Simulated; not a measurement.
# LiTaO3: what the settings do to the optical spectrum

How far do the settings move the optical read-outs of LiTaO3?

Program: an electronic-structure code. Level of theory: DFT, PBE, plane-wave PAW, default files, scalar-relativistic, independent-particle optical response without local fields. Results are calculated unless marked as measured.

This is a report of a sequence of runs, with most program output left out.

### 1. Starting point

The structure is trigonal, space group R3c (No. 161). The conventional cell has a = 5.154 Å, b = 5.154 Å, c = 13.783 Å, α = 90.00°, β = 90.00°, γ = 120.00°. Nearest to Ta lie 6 O at 1.91 to 2.07 Å. Nearest to O lie 2 Ta at 1.91 to 2.07 Å and 2 Li at 2.04 to 2.31 Å. Nearest to Li lie 6 O at 2.04 to 2.31 Å. Farther neighbours and most contacts between anions are not listed.

Structure file:

```cif
data_structure
_symmetry_space_group_name_H-M 'R3c:H'
_symmetry_Int_Tables_number 161
_cell_length_a 5.1540
_cell_length_b 5.1540
_cell_length_c 13.7830
_cell_angle_alpha 90.000
_cell_angle_beta 90.000
_cell_angle_gamma 120.000
_cell_volume 317.08
loop_
_atom_site_label
_atom_site_type_symbol
_atom_site_symmetry_multiplicity
_atom_site_Wyckoff_symbol
_atom_site_fract_x
_atom_site_fract_y
_atom_site_fract_z
_atom_site_occupancy
Ta1 Ta 6 a 0.33333 0.66667 0.16757 1
O1 O 18 b 0.38280 0.37277 0.23647 1
Li1 Li 6 a 0.66667 0.33333 0.11413 1
```

### 2. Spectrum

The spectrum is a sum over vertical transitions between filled and empty bands at the fixed density, so many empty bands are needed.

input.yaml

```yaml
crystal:
  lattice:
    - [2.577, 1.4878316437, 4.5943333333]
    - [-2.577, 1.4878316437, 4.5943333333]
    - [0.0, -2.9756632874, 4.5943333333]
  atoms:
    - { symbol: Ta, position: [0.4991, 0.4991, 0.4991] }
    - { symbol: Ta, position: [0.9991, 0.9991, 0.9991] }
    - { symbol: O, position: [0.1363, 0.77357, 0.38073] }
    - { symbol: O, position: [0.77357, 0.38073, 0.1363] }
    - { symbol: O, position: [0.38073, 0.1363, 0.77357] }
    - { symbol: O, position: [0.88073, 0.27357, 0.6363] }
    - { symbol: O, position: [0.6363, 0.88073, 0.27357] }
    - { symbol: O, position: [0.27357, 0.6363, 0.88073] }
    - { symbol: Li, position: [0.2192, 0.2192, 0.2192] }
    - { symbol: Li, position: [0.7192, 0.7192, 0.7192] }
kpoints:
  mp_grid: { grid: [6, 6, 6] }
scf:
  occupations: { method: fixed }
hamiltonian:
  xc: pbe
  pseudopotentials: { kind: paw }
output:
  optics:
    e_range: [0, 14]
    de: 0.05
    sigma: 0.1
    nscf_kmesh: { grid: [6, 6, 6] }
    bands: { spectra_wanted_up_to: 14 }
```

Started as:

```
dft run input.yaml --threads 4 --pin off --max-ram 8192MiB --backend cpu --events-out ev --progress --plain --runs-dir out
```

Wall time 44 s (4 threads of Intel Xeon at 2.70GHz, shared host); peak memory 1.5 GiB.

Read-outs, printed or worked out from the files:

* electronic dielectric constant ε∞, mean over x, y and z (by symmetry where fewer were run): 5.219
* absorption onset, first axis (α over 10⁴ cm⁻¹, or the direct gap if that lies higher): 3.935 eV
* main peak of Im epsilon, first axis: 5.694 eV
* least direct gap on the mesh: 3.929 eV
* bands summed: 70
* spectra valid up to: 23.24 eV
* program's estimate of the k-sum error in Im epsilon: 0.14 %
* electrons in the f-sum: 41.48

The Im ε has structure finer than the step of the table below, so its rows give means over 0.5 eV, whole bins alone (the curve runs from 0 to 14 eV). Peaks (eV: height): E ∥ x or y 5.70: 9.20, 9.20: 4.94; E ∥ z 4.95: 10.2, 5.95: 8.63, 9.30: 5.86, 11.35: 4.44.

Im ε against photon energy; means over each step:

```
photon energy (eV)  E ∥ x or y  E ∥ z
               3.5      5.3e-5      0
               4.0       0.451  0.197
               4.5        5.20   6.14
               5.0        8.19   9.07
               5.5        8.50   5.91
               6.0        8.02   7.92
               6.5        5.64   5.39
               7.0        3.42   2.66
               7.5        2.24   1.75
               8.0        1.87   1.94
               8.5        2.11   2.23
               9.0        3.92   4.17
               9.5        4.52   4.87
              10.0        4.07   3.66
              10.5        3.48   3.47
              11.0        3.42   3.50
              11.5        3.51   3.69
              12.0        2.67   2.30
              12.5        2.53   2.15
              13.0        2.31   2.26
              13.5        2.23   2.29
```

### 3. Scissors of 0.4 eV

A scissors shift moves all empty bands up rigidly, as a cheap stand-in for the quasiparticle correction.

input.yaml, as its differences from that of step 2:

```diff
@@ -28,2 +28,3 @@
     sigma: 0.1
+    scissors: 0.4
     nscf_kmesh: { grid: [6, 6, 6] }
```

It took 50 s on 4 threads; peak memory 1.5 GiB; 3.2 min of CPU time.

Numbers from this step:

```
electronic dielectric constant ε∞, mean over x, y and z (by symmetry where fewer were run) : 5.004
absorption onset, first axis (α over 10⁴ cm⁻¹, or the direct gap if that lies higher)      : 4.329 eV
main peak of Im epsilon, first axis                                                        : 6.094 eV
least direct gap on the mesh                                                               : 4.329 eV
bands summed                                                                               : 69
spectra valid up to                                                                        : 23.23 eV
electrons in the f-sum                                                                     : 41.06
```

The runs together, line E ∥ x or y. The Im ε, E ∥ x or y by photon energy; read off at these points:

```
photon energy (eV)  base run  scissors of 0.4 eV
              3.50         0                   0
              4.00     0.316                   0
              4.50      5.63               0.643
              5.00      8.73                6.62
              5.50      8.40                8.56
              5.70      9.20                8.02
              6.00      8.01                8.77
              6.10      8.08                9.20
              6.50      5.23                8.08
              7.00      3.46                4.53
              7.50      2.15                3.13
              8.00      1.88                1.98
              8.50      2.06                1.92
              9.00      3.95                2.22
              9.20      4.94                2.75
              9.50      4.55                4.63
              9.60      4.42                4.94
             10.00      4.11                4.42
             10.50      3.35                4.20
             11.00      3.39                3.14
             11.50      3.63                3.47
             12.00      2.55                3.55
             12.50      2.45                2.60
             13.00      2.26                2.49
             13.50      2.25                2.24
             14.00      2.28                2.24
```

ε∞ goes from 5.22 to 5.00, the least direct gap goes from 3.93 to 4.33 eV, the onset goes from 3.94 to 4.33 eV and the main peak goes from 5.69 to 6.09 eV, at about the same cost.

### 4. Scissors of 0.8 eV

The gap is opened by hand; the transitions move up and the static response falls.

input.yaml, as its differences from that of step 3:

```diff
@@ -28,3 +28,3 @@
     sigma: 0.1
-    scissors: 0.4
+    scissors: 0.8
     nscf_kmesh: { grid: [6, 6, 6] }
```

It took 45 s on 4 threads; peak memory 1.5 GiB.

Read-outs, printed or worked out from the files:

- electronic dielectric constant ε∞, mean over x, y and z (by symmetry where fewer were run): 4.813
- absorption onset, first axis (α over 10⁴ cm⁻¹, or the direct gap if that lies higher): 4.729 eV
- main peak of Im epsilon, first axis: 6.494 eV
- least direct gap on the mesh: 4.729 eV
- bands summed: 68
- spectra valid up to: 23.17 eV
- electrons in the f-sum: 40.60

The runs together, line E ∥ x or y. Table of Im ε, E ∥ x or y by photon energy; read off at these points:

```
photon energy (eV)  base run  scissors of 0.8 eV
              3.50         0                   0
              4.00     0.316                   0
              4.50      5.63              8.5e-5
              5.00      8.73                1.14
              5.50      8.40                7.17
              5.70      9.20                8.11
              6.00      8.01                8.06
              6.50      5.23                9.20
              7.00      3.46                7.77
              7.50      2.15                4.35
              8.00      1.88                2.88
              8.50      2.06                1.95
              9.00      3.95                1.89
              9.20      4.94                1.94
              9.50      4.55                2.41
             10.00      4.11                4.94
             10.50      3.35                4.20
             11.00      3.39                4.11
             11.50      3.63                3.20
             12.00      2.55                3.56
             12.50      2.45                3.21
             13.00      2.26                2.67
             13.50      2.25                2.53
             14.00      2.28                2.21
```

ε∞ goes from 5.22 to 4.81, the least direct gap goes from 3.93 to 4.73 eV, the onset goes from 3.94 to 4.73 eV and the main peak goes from 5.69 to 6.49 eV, at about the same cost.

### 5. Scissors of 1.2 eV

input.yaml, as its differences from that of step 4:

```diff
@@ -28,3 +28,3 @@
     sigma: 0.1
-    scissors: 0.8
+    scissors: 1.2
     nscf_kmesh: { grid: [6, 6, 6] }
```

Wall time 48 s (4 threads); peak memory 1.5 GiB.

This step gave:

- electronic dielectric constant ε∞, mean over x, y and z (by symmetry where fewer were run): 4.643
- absorption onset, first axis (α over 10⁴ cm⁻¹, or the direct gap if that lies higher): 5.129 eV
- main peak of Im epsilon, first axis: 6.894 eV
- least direct gap on the mesh: 5.129 eV
- bands summed: 67
- spectra valid up to: 22.96 eV
- electrons in the f-sum: 40.09

The runs together, line E ∥ x or y. Im ε, E ∥ x or y against photon energy; read off at these points:

```
photon energy (eV)  base run  scissors of 1.2 eV
              3.50         0                   0
              4.00     0.316                   0
              4.50      5.63                   0
              5.00      8.73             0.00592
              5.50      8.40                2.33
              5.70      9.20                5.63
              6.00      8.01                7.52
              6.50      5.23                8.02
              6.90      3.61                9.20
              7.00      3.46                8.42
              7.50      2.15                7.46
              8.00      1.88                3.98
              8.50      2.06                2.66
              9.00      3.95                1.86
              9.20      4.94                1.88
              9.50      4.55                1.88
             10.00      4.11                2.75
             10.40      3.68                4.94
             10.50      3.35                4.76
             11.00      3.39                3.98
             11.50      3.63                3.99
             12.00      2.55                3.31
             12.50      2.45                3.58
             13.00      2.26                2.88
             13.50      2.25                2.64
             14.00      2.28                2.47
```

ε∞ goes from 5.22 to 4.64, the least direct gap goes from 3.93 to 5.13 eV, the onset goes from 3.94 to 5.13 eV and the main peak goes from 5.69 to 6.89 eV, at about the same cost.

### 6. Scissors of 1.6 eV

input.yaml, as its differences from that of step 5:

```diff
@@ -28,3 +28,3 @@
     sigma: 0.1
-    scissors: 1.2
+    scissors: 1.6
     nscf_kmesh: { grid: [6, 6, 6] }
```

The job ended after 48 s (4 threads; peak memory 1.5 GiB).

Numbers from this step:

| Quantity | Value |
| --- | --- |
| electronic dielectric constant ε∞, mean over x, y and z (by symmetry where fewer were run) | 4.489 |
| absorption onset, first axis (α over 10⁴ cm⁻¹, or the direct gap if that lies higher) | 5.529 eV |
| main peak of Im epsilon, first axis | 7.294 eV |
| least direct gap on the mesh | 5.529 eV |
| bands summed | 66 |
| spectra valid up to | 21.68 eV |
| electrons in the f-sum | 39.55 |

The runs together, line E ∥ x or y. Table of Im ε, E ∥ x or y by photon energy; read off at these points:

```
photon energy (eV)  base run  scissors of 1.6 eV
              3.50         0                   0
              4.00     0.316                   0
              4.50      5.63                   0
              5.00      8.73                   0
              5.50      8.40              0.0806
              5.70      9.20               0.643
              6.00      8.01                4.30
              6.50      5.23                8.11
              7.00      3.46                8.17
              7.30      2.66                9.20
              7.50      2.15                7.79
              8.00      1.88                6.64
              8.50      2.06                3.61
              9.00      3.95                2.43
              9.20      4.94                1.98
              9.50      4.55                1.80
             10.00      4.11                1.94
             10.50      3.35                3.36
             10.80      3.31                4.94
             11.00      3.39                4.65
             11.50      3.63                3.92
             12.00      2.55                3.68
             12.50      2.45                3.37
             13.00      2.26                3.59
             13.50      2.25                2.62
             14.00      2.28                2.53
```

ε∞ goes from 5.22 to 4.49, the least direct gap goes from 3.93 to 5.53 eV, the onset goes from 3.94 to 5.53 eV and the main peak goes from 5.69 to 7.29 eV, at about the same cost.

### 7. Scissors of 2 eV

input.yaml, as its differences from that of step 6:

```diff
@@ -28,3 +28,3 @@
     sigma: 0.1
-    scissors: 1.6
+    scissors: 2.0
     nscf_kmesh: { grid: [6, 6, 6] }
```

Run time: 48 s. Hardware: 4 threads; peak memory 1.4 GiB.

Read-outs, printed or worked out from the files:

```
electronic dielectric constant ε∞, mean over x, y and z (by symmetry where fewer were run) : 4.349
absorption onset, first axis (α over 10⁴ cm⁻¹, or the direct gap if that lies higher)      : 5.929 eV
main peak of Im epsilon, first axis                                                        : 7.694 eV
least direct gap on the mesh                                                               : 5.929 eV
bands summed                                                                               : 64
spectra valid up to                                                                        : 21.71 eV
electrons in the f-sum                                                                     : 38.43
```

The runs together, line E ∥ x or y. Im ε, E ∥ x or y against photon energy; read off at these points:

```
photon energy (eV)  base run  scissors of 2 eV
              3.50         0                 0
              4.00     0.316                 0
              4.50      5.63                 0
              5.00      8.73                 0
              5.50      8.40                 0
              5.70      9.20            8.4e-5
              6.00      8.01             0.316
              6.50      5.23              5.63
              7.00      3.46              8.73
              7.50      2.15              8.40
              7.70      1.95              9.20
              8.00      1.88              8.01
              8.50      2.06              5.23
              9.00      3.95              3.46
              9.20      4.94              2.88
              9.50      4.55              2.15
             10.00      4.11              1.88
             10.50      3.35              2.06
             11.00      3.39              3.95
             11.20      3.56              4.94
             11.50      3.63              4.55
             12.00      2.55              4.11
             12.50      2.45              3.35
             13.00      2.26              3.39
             13.50      2.25              3.63
             14.00      2.28              2.55
```

ε∞ goes from 5.22 to 4.35, the least direct gap goes from 3.93 to 5.93 eV, the onset goes from 3.94 to 5.93 eV and the main peak goes from 5.69 to 7.69 eV, at about the same cost.

### 8. Cost and result

Times are for 4 threads of Intel Xeon at 2.70GHz, shared host. The runs compared:

```
no.                 run  least direct gap on the mesh (eV)  absorption onset, first axis (α over 10⁴ cm⁻¹, or the direct gap if that lies higher) (eV)  electronic dielectric constant ε∞, mean over x, y and z (by symmetry where fewer were run)  main peak of Im epsilon, first axis (eV)  time  memory (GiB)
  1            spectrum                              3.929                                                                                       3.935                                                                                       5.219                                     5.694  44 s           1.5
  2  scissors of 0.4 eV                              4.329                                                                                       4.329                                                                                       5.004                                     6.094  50 s           1.5
  3  scissors of 0.8 eV                              4.729                                                                                       4.729                                                                                       4.813                                     6.494  45 s           1.5
  4  scissors of 1.2 eV                              5.129                                                                                       5.129                                                                                       4.643                                     6.894  48 s           1.5
  5  scissors of 1.6 eV                              5.529                                                                                       5.529                                                                                       4.489                                     7.294  48 s           1.5
  6    scissors of 2 eV                              5.929                                                                                       5.929                                                                                       4.349                                     7.694  48 s           1.4
```

### 9. Summary of results

```yaml
electronic_dielectric_constant_eps_infinity_mean_over_x_y_and_z_by_symmetry_where_fewer_were_run_independent_particles: 5.22
absorption_onset_first_axis_alpha_over_1e4_cm_minus1_or_the_direct_gap_if_that_lies_higher: 3.94 eV
main_peak_of_im_epsilon_first_axis: 5.69 eV
```

In words: ε∞ moves most in “scissors of 2 eV” (-17 %), “scissors of 1.6 eV” (-14 %) and “scissors of 1.2 eV” (-11 %). Absorption passes 10⁴ cm⁻¹ from the direct gap on, 3.93 eV, in the ultraviolet, so the visible is passed. Across the runs of step 8 the least direct gap on the mesh runs from 3.93 eV (spectrum) to 5.93 eV (scissors of 2 eV). Excitons and phonon-assisted transitions are missing, and so are local fields; PBE gaps are as a rule too small, which pulls the onset down and ε∞ up. In the base run ε includes the program's bounded estimate of what the bands above those summed add. Spin-orbit coupling is left out although heavy atoms are present.

[Logs are printed without paths, hosts, clocks, repeated set-up lines and the standing remarks that a program may print on its own settings, such as how far it seeks lower states.]

[Hosts, paths, dates, database ids (printed as entryN), source tags and the programs' standing remarks are cut or masked in the printed files.]
